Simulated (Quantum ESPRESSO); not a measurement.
# Density vectors, real-space grid and wave-function memory in a plane-wave calculation of rutile CrO₂

Before a plane-wave calculation of CrO₂ is started, it is useful to know how large its arrays will be: how many reciprocal-lattice vectors describe the density, how many points the real-space grid needs, and whether the wave functions fit in memory. The cell and the cutoffs settle most of this. The first attempt at the grid below contains an error, which a count of points exposes and which is then corrected.

| quantity | symbol | value | unit | origin |
| --- | --- | --- | --- | --- |
| volume of the cell | $V$ | 57.01 | Å³ | from the cell |
| length of cell vector 1 | $∣a_1∣$ | 4.421 | Å | from the cell |
| length of cell vector 2 | $∣a_2∣$ | 4.421 | Å | from the cell |
| length of cell vector 3 | $∣a_3∣$ | 2.917 | Å | from the cell |
| cutoff of the wave functions | $E_c$ | 544.2 | eV | setting of the run |
| cutoff of the density | $E_\rho$ | 3810 | eV | setting of the run |
| potentials | $\text{set}$ | GBRV 1.5 PBEsol | – | setting of the run |
| states at each k-point | $N_b$ | 39 | – | computed [1] |
| irreducible k-points | $N_k$ | 75 | – | computed [1] |
| spin channels | $N_s$ | 2 | – | setting of the run |
| hardware | $\text{host}$ | Intel(R) Xeon(R) 6975P-C (Granite Rapids), 2 processes in 2 pools of k-points | – | computed [1] |

[1] Computed: Quantum ESPRESSO 7.5, DFT, PBEsol+U, plane waves with GBRV 1.5 PBEsol potentials, no spin-orbit coupling.

Constants: $\hbar^2/2m_0$ = 3.81 eV Å².

The starting structure of the calculation was taken from the Crystallography Open Database. The cell in this run carries a small positive charge, which changes neither the number of vectors nor the grid.

## Counting vectors in a sphere

A plane wave is kept if its kinetic energy lies below the cutoff, $\hbar^2G^2/2m_0\le E$. The allowed vectors therefore fill a sphere of radius $G=\sqrt{E/(\hbar^2/2m_0)}$. Each reciprocal-lattice vector owns a volume $(2\pi)^3/V$. Dividing the volume of the sphere by this share gives

$$N=\frac{4\pi G^3/3}{(2\pi)^3/V}=\frac{VG^3}{6\pi^2}.$$

The approximation is to replace a count of discrete points by a volume. The true count scatters about this value because of the points near the surface, and the scatter matters less as the cell grows.

The density contains products $\psi^*\psi$, whose wave vectors are differences of two vectors from the wave-function sphere. They reach twice its radius, so the density needs four times the cutoff energy. Ultrasoft potentials add augmentation charges that vary more sharply and call for a larger ratio. Here it is

$$\frac{E_\rho}{E_c}=\frac{3810\ \text{eV}}{544.2\ \text{eV}}=7.00.$$

The radius of the density sphere is

$$G_\rho=\sqrt{\frac{3810\ \text{eV}}{3.81\ \text{eV Å}^2}}=31.623\ \text{Å}^{-1},$$

and the number of vectors in it, to four figures, is

$$N_G=\frac{57.01\ \text{Å}^3\times(31.623\ \text{Å}^{-1})^3}{6\pi^2}=30440.$$

Since $N\propto G^3\propto E^{3/2}$, the smaller sphere of the wave functions holds

$$N_{pw}=\frac{30440}{7.00^{3/2}}=1640$$

plane waves. At a given k-point the condition applies to $|\mathbf k+\mathbf G|$, so the count varies a little from one k-point to the next.

## A first grid

Every vector of the density obeys $\mathbf G\cdot\mathbf a_i=2\pi m_i$ with integer $m_i$. Along $\mathbf a_1$ the index advances by one for each step of $2\pi/|a_1|$. Indices run to both sides of the origin, so the steps are shared between the two sides:

$$m_1=\frac{1}{2}\,\frac{31.623\ \text{Å}^{-1}}{2\pi/4.421\ \text{Å}}=11.13.$$

The largest integer index is 11. Positive indices, negative indices and zero together need $2\times11+1=23$ points, and the next number with no prime factor above 5 is 24. The second cell vector has the same length and also gets 24. For the third, the same rule gives an index a little over 7, hence 15 points.

A grid of $24\times24\times15$ has fewer than ten thousand points. It can distinguish no more plane waves than it has points, yet the density sphere holds 30440. The grid is too small by more than a factor of three.

## The fault and the corrected grid

The factor one half is wrong. It would belong there if $G_\rho$ were the diameter of the sphere, but $G_\rho$ is the radius and already measures one side only. The two sides are counted later, in $2m_i+1$, so the first attempt divided by two once for each direction without cause. The bound follows directly from $|\mathbf G\cdot\mathbf a_i|\le G_\rho|a_i|$:

$$|m_i|\le\frac{G_\rho|a_i|}{2\pi}.$$

For the first two directions,

$$m_1=m_2=\frac{31.623\ \text{Å}^{-1}\times4.421\ \text{Å}}{2\pi}=22.25,$$

and for the third,

$$m_3=\frac{31.623\ \text{Å}^{-1}\times2.917\ \text{Å}}{2\pi}=14.68.$$

Rounded down, the indices are 22, 22 and 14, which need 45, 45 and 29 points. The number 45 has no prime factor above 5 and stays; 29 is raised to 30. The grid is $n_1\times n_2\times n_3=45\times45\times30$, and the sphere fills the share

$$f=\frac{30440}{45\times45\times30}=0.501$$

of it. A sphere in the box that just encloses it fills $\pi/6$, about 0.52, so the corrected grid passes the check that the first one failed.

## Memory of the wave functions

Each coefficient is a complex double of 16 bytes. For all states, k-points and spins,

$$M_\psi=\frac{16\times1640\times39\times75\times2}{2^{20}}\ \text{MiB}=146\ \text{MiB}.$$

A single k-point and spin takes only about 1 MiB of this. Even the full set fits easily in the memory of an ordinary computer.

| quantity | model | reference value | unit | model less reference |
| --- | --- | --- | --- | --- |
| vectors of the density, against the program's count | 30440 | 30497 (a) | – | −57 (−0.2 %) |
| grid along vector 1, against the grid used | 45 | 48 (a) | – | −3.0 |
| grid along vector 2, against the grid used | 45 | 48 (a) | – | −3.0 |
| grid along vector 3, against the grid used | 30 | 30 (a) | – | 0 |
| wave functions, beside the peak memory of the run | 146 | 480 (a) | MiB | −334 (−70 %) |

(a) Full calculation, as in [1].

## What the comparison says about CrO₂

The reference values are the program's own counts and its peak memory, for the same cell and cutoffs. The number of density vectors agrees within the scatter expected of lattice points in a sphere. This confirms the counting and says nothing about the electrons of CrO₂.

The grid is more telling. The program uses 48 points where the estimate gives 45, but agrees on 30 along the third vector. A safety margin of one on the index would explain the 48, but it would also turn 30 into 32. A different choice of primes is no better an explanation, since the 30 shows that a factor of 5 is accepted. Symmetry accounts for both numbers. In the rutile structure the chromium atoms at the corner and the centre of the cell have differently oriented oxygen octahedra, and the operations that exchange them combine a rotation or reflection with a shift of half a cell along all three vectors. Such a shift carries grid points onto grid points only if every $n_i$ is even. The next suitable even number after 45 is 48, while 30 is even already. The full calculation did keep all symmetry operations of the rutile structure, including those with the shift. That the shift set the grid is still inferred from the numbers; a program that simply preferred even grids would choose the same.

The memory figures measure different things. The peak of 480 MiB also includes grids, augmentation tables, mixing history and work arrays, and the wave functions may be kept partly on disk. The difference of 334 MiB is therefore no error in $M_\psi$. One complex function on the grid takes only about 1 MB, so a few extra copies of the density can't account for the difference either. Even if all wave functions were held in memory, they would make up less than a third of the peak. For so compact a cell, $M_\psi$ is a poor forecast of the memory a run needs.

What CrO₂ itself contributes to $M_\psi$ is mostly the multiplicity. It is a ferromagnetic metal, so it needs two spin channels and a dense set of k-points, although each set of wave functions is small. Raising $E_c$ by 10 % would enlarge the wave functions by about 15 % and make every matrix operation dearer; raising $E_\rho$ alone would add work only on the grid.

Measured cost: 1.7 min on 2 MPI ranks of Intel Xeon 6975P-C (Granite Rapids), shared host (Quantum ESPRESSO's pw.x, SCF, PBEsol+U, spin-polarised, CrO2, 6 atoms, charge +0.2, k-mesh 8×8×8, cutoff 544.2 eV).
